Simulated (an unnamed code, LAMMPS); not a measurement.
## How settings change the result for glassy 77SiO2-12Na2O-12MgO (mol %) (75 atoms)

Aim: see how far forces, energy, pressure and gap of glassy 77SiO2-12Na2O-12MgO (mol %) (75 atoms) move when the settings change, and what each change costs. A setting counts as converged where the r.m.s. difference of forces stays under 1 % of the r.m.s. force.

Main program and level: unnamed code; Kohn-Sham DFT, PBE, PAW (set soft_2), plane waves.

This is a report of a sequence of runs, with most program output left out.

### 1. The starting structure

The cell holds 75 atoms: 20 Si, 6 Na, 3 Mg and 46 O. Its edges and angles: a = 10.029 Å, b = 10.029 Å, c = 10.029 Å, α = 90.0°, β = 90.0°, γ = 90.0°. 75 atoms (20 Si, 6 Na, 3 Mg, 46 O) placed at random at 2.35 g/cm³, melted at 4000 K for 10 ps at fixed volume with the Morse and Coulomb pair potential with partial charges (Pedone, Malavasi, Menziani, Cormack and Segre, J. Phys. Chem. B 110, 11780 (2006)). Quenched from 4000 K to 300 K at 200 K/ps and fixed volume, held 10 ps at zero pressure, then minimised at fixed cell.

Limits known from the start: The quench rate of 200 K/ps is many orders above laboratory rates, so the cell is likely richer in defects and strain than a real sample. The network of bonds at the start is that of the classical potential that made the cell, and needn't be the one that DFT or experiment would give. Only the Γ point is sampled in the main run, in a cell whose shortest periodic width is 10 Å.

### 2. Making the structure

A classical potential makes the cell, at a small fraction of what the same run would cost in DFT.

This step: classical MD, Morse and Coulomb pair potential with partial charges (Pedone, Malavasi, Menziani, Cormack and Segre, J. Phys. Chem. B 110, 11780 (2006)) (LAMMPS 22 Jul 2025 - Update 4).

in.lmp reads:

```
# melt-quench of Si20Na6Mg3O46
units metal
atom_style charge
boundary p p p
region box block 0 10.2079 0 10.2079 0 10.2079
create_box 4 box
mass 1 28.0850   # Si
mass 2 22.9898   # Na
mass 3 24.3050   # Mg
mass 4 15.9990   # O
create_atoms 1 random 20 42652 NULL overlap 1.5 maxtry 2000
create_atoms 2 random 6 42659 NULL overlap 1.5 maxtry 2000
create_atoms 3 random 3 42666 NULL overlap 1.5 maxtry 2000
create_atoms 4 random 46 42673 NULL overlap 1.5 maxtry 2000
pair_style hybrid/overlay pedone 5.5 coul/long 8.0
pair_coeff * * coul/long
pair_coeff 1 4 pedone 0.340554 2.006700 2.100000 1   # Si-O
pair_coeff 2 4 pedone 0.023363 1.763867 3.006315 5   # Na-O
pair_coeff 3 4 pedone 0.038908 2.281000 2.586153 5   # Mg-O
pair_coeff 4 4 pedone 0.042395 1.379316 3.618701 22   # O-O
set type 1 charge 2.4
set type 2 charge 0.6
set type 3 charge 1.2
set type 4 charge -1.2
kspace_style pppm 1.0e-4
neigh_modify delay 0 every 1 check yes
thermo_style custom step time temp pe press density
thermo_modify norm yes
timestep 0.002
thermo 100
min_style cg
minimize 1e-4 1e-4 200 2000
reset_timestep 0
velocity all create 4000 42653 mom yes dist gaussian
# [... 14 lines left out ...]
thermo 1666
fix md all npt temp 300 300 0.2 iso 0 0 2
run 5000 post no
unfix md
thermo 100
min_style cg
minimize 0 1e-3 2000 20000
write_dump all custom glass.dump id type xs ys zs modify sort id
```

Run with:

```console
> lmp -in in.lmp -log none -nocite
```

### 3. Plane-wave single point

The first run fixes the reference, at a cutoff of 420 eV.

input.yaml reads:

```yaml
crystal:
  lattice:
    - [10.02923, 0.0, 0.0]
    - [0.0, 10.02923, 0.0]
    - [0.0, 0.0, 10.02923]
  atoms:
    - { symbol: Si, position: [0.29953, 0.61009, 0.68158] }
    - { symbol: Si, position: [0.0097, 0.51213, 0.41607] }
    - { symbol: Si, position: [0.73242, 0.92126, 0.09579] }
    - { symbol: Si, position: [0.50072, 0.13081, 0.13069] }
    - { symbol: Si, position: [0.97018, 0.2118, 0.0561] }
    - { symbol: Si, position: [0.7871, 0.51086, 0.87157] }
    - { symbol: Si, position: [0.37391, 0.82856, 0.46957] }
    - { symbol: Si, position: [0.2826, 0.38904, 0.46947] }
[... 63 atom lines left out ...]
    - { symbol: O, position: [0.88261, 0.41772, 0.78176] }
    - { symbol: O, position: [0.01168, 0.65772, 0.47011] }
    - { symbol: O, position: [0.77728, 0.25157, 0.5995] }
    - { symbol: O, position: [0.02147, 0.21684, 0.69295] }
kpoints:
  mp_grid: { grid: [1, 1, 1] }
hamiltonian:
  xc: pbe
scf:
  occupations: { method: fixed }
output:
  forces: true
  stress: true
  populations: intrinsic
  dos:
    method: { smearing: { sigma: 0.1 } }
    de: 0.1
    projected: { site_lists: { Mg: [Mg], Na: [Na], O: [O], Si: [Si] } }
  eigenvalues: true
  write_density: true
  write_potential: true
  volumetric_format: npy
```

Run with:

```console
> dft run input.yaml --threads 4 --pin off --max-ram 8192MiB --backend cpu --events-out ev --progress --plain --runs-dir out
```

Wall time 10 s (4 threads of Arm Neoverse V2, shared host); peak memory 1.2 GiB.

Numbers from this run:

| Quantity | Value |
| --- | --- |
| free energy | -53585.5888 eV |
| free energy per atom | -714.4745 eV/atom |
| SCF cycles | 9 |
| pressure | 5.449 GPa |
| r.m.s. force component | 0.8918 eV/Å |
| longest force | 2.941 eV/Å |
| Fermi energy | 4.196 eV |
| gap (highest filled to lowest empty level) | 2.869 eV |

The r.m.s. force component of 0.89 eV/Å and the pressure of 5.4 GPa set the scale for the differences below.

### 4. Cutoff 500 eV

The basis is enlarged, to see how much basis error the reference still holds. It goes from 420 to 500 eV.

input.yaml, the sections that differ from step 3:

```yaml
output:
  forces: true
  stress: true
  populations: true
  dos:
    method: { smearing: { sigma: 0.08 } }
    de: 0.1
    projected: { site_lists: { Mg: [Mg], Na: [Na], O: [O], Si: [Si] } }
  eigenvalues: true
basis:
  ecutwfc: "500 eV"
# crystal, kpoints, hamiltonian, scf: as in step 3
```

The job ended after 12 s (4 threads; peak memory 1.4 GiB).

Forces differ from the reference by 0.51 meV/Å r.m.s., 0.057 % of their size, well within a tolerance of 1 %; the energy by -3.4 meV/atom.

### 5. Support functions low

With localised support functions most steps grow linearly with size, though the diagonalisation grows faster unless the density matrix is cut; this run measures error and cost at this size.

This step: Kohn-Sham DFT, PBE, PAW (set soft_2), localised support functions (low) (unnamed code).

input.yaml, the sections that differ from step 4:

```yaml
scf:
  occupations: { method: fixed }
  eigensolver: { kind: { support_functions: { accuracy: low } } }
  max_iter: 150
output:
  forces: true
  stress: true
  populations: true
  dos:
    method: { smearing: { sigma: 0.1 } }
    de: 0.1
    projected: { site_lists: { Mg: [Mg], Na: [Na], O: [O], Si: [Si] } }
  eigenvalues: true
# crystal, kpoints, hamiltonian: as in step 4
# basis: removed
```

Wall time 86 s (4 threads); peak memory 2.2 GiB.

The program notes that the band table was not solved further than the SCF left it and it switched symmetry off.

Keys that differ from the reference: support_functions.accuracy = "low" and scf.max_iter = 150.

Forces differ from the reference by 0.62 meV/Å r.m.s., 0.069 % of their size, well within a tolerance of 1 %; the energy by -5.0 meV/atom. It took 86 s and 12 cycles; the reference's time can't be set against it, since the two runs asked for unlike analyses.

### 6. Functional PBE0

PBE0 mixes in a quarter of exact exchange at all ranges.

This step: Kohn-Sham DFT, PBE0, PAW (set soft_2), plane waves (unnamed code).

input.yaml, the sections that differ from step 5:

```yaml
hamiltonian:
  xc: pbe0
scf:
  occupations: { method: fixed }
output:
  forces: true
  stress: true
  populations: true
  dos:
    method: { smearing: { sigma: 0.15 } }
    de: 0.1
    projected: { site_lists: { Mg: [Mg], Na: [Na], O: [O], Si: [Si] } }
  eigenvalues: true
# crystal, kpoints: as in step 5
```

Run time: 2.2 min. Hardware: 4 threads; peak memory 2.6 GiB.

The program notes that the exchange threshold is loose for the stress and the SCF threshold is loose for the stress.

Forces differ from the reference by 177 meV/Å r.m.s., 20 % of their size; the pressure by -4.6 GPa and the gap by +2.4 eV. It took 2.2 min and 16 cycles; the reference's time can't be set against it, since the two runs asked for unlike analyses.

### 7. K-mesh 2×2×2

Large cells are often run on few k-points; this run checks whether the reference had enough.

This step: Kohn-Sham DFT, PBE, PAW (set soft_2), plane waves (unnamed code).

Changes to input.yaml since step 6:

```diff
@@ -8,5 +8,5 @@
 kpoints:
-  mp_grid: { grid: [1, 1, 1] }
+  mp_grid: { grid: [2, 2, 2] }
 hamiltonian:
-  xc: pbe0
+  xc: pbe
 scf:
@@ -16,3 +16,3 @@
   stress: true
-  populations: true
+  populations: intrinsic
   dos:
```

Wall time 81 s (4 threads); peak memory 5.8 GiB.

Forces differ from the reference by 5.1 meV/Å r.m.s., 0.57 % of their size, within a tolerance of 1 %; the energy by -1.5 meV/atom and the gap by +0.0084 eV. It took 81 s and 9 cycles; the reference's time can't be set against it, since the two runs asked for unlike analyses.

### 8. Another try, on a changed input

The input is spoilt on purpose; the run shows how that looks.

This step: Kohn-Sham DFT, PBE, PAW (set soft_2), localised support functions (medium) (unnamed code).

input.yaml, the sections that differ from step 7:

```yaml
kpoints:
  mp_grid: { grid: [1, 1, 1] }
scf:
  occupations: { method: fixed }
  eigensolver: { kind: { support_functions: { accuracy: medium, spacing: 0.45 } } }
  max_iter: 75
output:
  forces: true
# crystal, hamiltonian: as in step 7
```

Run time: 35 s. Hardware: 4 threads; peak memory 1.5 GiB; 2.2 min of CPU time.

The program notes that the forces don't sum to zero within tolerance and the grid leaves an egg-box force.

The SCF closed, but on a changed input, so its numbers are not taken as the system's.

The fault in the input: a grid far too coarse (support_functions.accuracy = "medium" and support_functions.spacing = 0.45). The fix is to leave the spacing at the level's default.

Against the plane-wave single point:

* r.m.s. difference of force components: 3148 meV/Å
* longest difference of force vectors: 9258 meV/Å
* force difference over r.m.s. force: 353 %
* energy difference: 1845 meV/atom
* gap difference: -0.5008 eV

### 9. Other settings

Changed here: hamiltonian.pseudopotentials.kind = "nc", scf.mixing.algorithm = "broyden" and scf.mixing.beta = 0.05.

This step: Kohn-Sham DFT, PBE, norm-conserving pseudopotentials, plane waves (unnamed code).

input.yaml, the sections that differ from step 8:

```yaml
hamiltonian:
  xc: pbe
  pseudopotentials: { kind: nc }
scf:
  occupations: { method: fixed }
  mixing: { algorithm: broyden, beta: 0.05 }
output:
  forces: true
  stress: true
  populations: true
  dos:
    method: { smearing: { sigma: 0.1 } }
    de: 0.1
    projected: { site_lists: { Mg: [Mg], Na: [Na], O: [O], Si: [Si] } }
  eigenvalues: true
# crystal, kpoints: as in step 8
```

It took 64 s on 4 threads; peak memory 4 GiB; 4.2 min of CPU time.

Forces differ from the reference by 13 meV/Å r.m.s., 1.4 % of their size; the pressure by +0.091 GPa and the gap by +0.0079 eV. It took 64 s and 24 cycles; the reference's time can't be set against it, since the two runs asked for unlike analyses.

### 10. The ladder side by side

Differences are against the plane-wave reference (Kohn-Sham DFT, PBE, PAW (set soft_2), plane waves), whose r.m.s. force component is 0.892 eV/Å. Energies are set beside the reference only for runs with its functional, potentials and electron count. The program adds a Pulay correction for the finite basis to its stress, so pressure follows the cutoff otherwise than in a code without one. Times are for 4 threads of Arm Neoverse V2, shared host. The reference's time includes grids, which some other runs skip.

```
                                                                                                  run  Δ force, r.m.s. (meV/Å)  share of r.m.s. force (%)  Δ energy (meV/atom)  Δ pressure (GPa)  Δ gap (eV)  cycles     time  host memory (GiB)
                                                                                            reference                        -                          -                    -                 -           -       9     10 s                1.2
                                                                                        cutoff 500 eV                     0.51                     0.0572                -3.36            0.0168      9.0e-4       9     12 s                1.4
                                                                                support functions low                    0.617                     0.0692                -4.99            0.0126      8.0e-4      12     86 s                2.2
                                                                                      functional PBE0                      177                       19.9                    -             -4.55        2.37      16  2.2 min                2.6
                                                                                         k-mesh 2×2×2                     5.10                      0.572                -1.46            0.0115      0.0084       9     81 s                5.8
hamiltonian.pseudopotentials.kind = "nc", scf.mixing.algorithm = "broyden" and scf.mixing.beta = 0.05                     12.7                       1.43                    -            0.0915      0.0079      24     64 s                4.0
```

(Part 1 of 2 ends here.)

[Logs are printed without paths, hosts, clocks, repeated set-up lines and the standing remarks that a program may print on its own settings, such as how far it seeks lower states.]

[Hosts, paths, dates, database ids (printed as entryN), source tags and the programs' standing remarks are cut or masked in the printed files.]
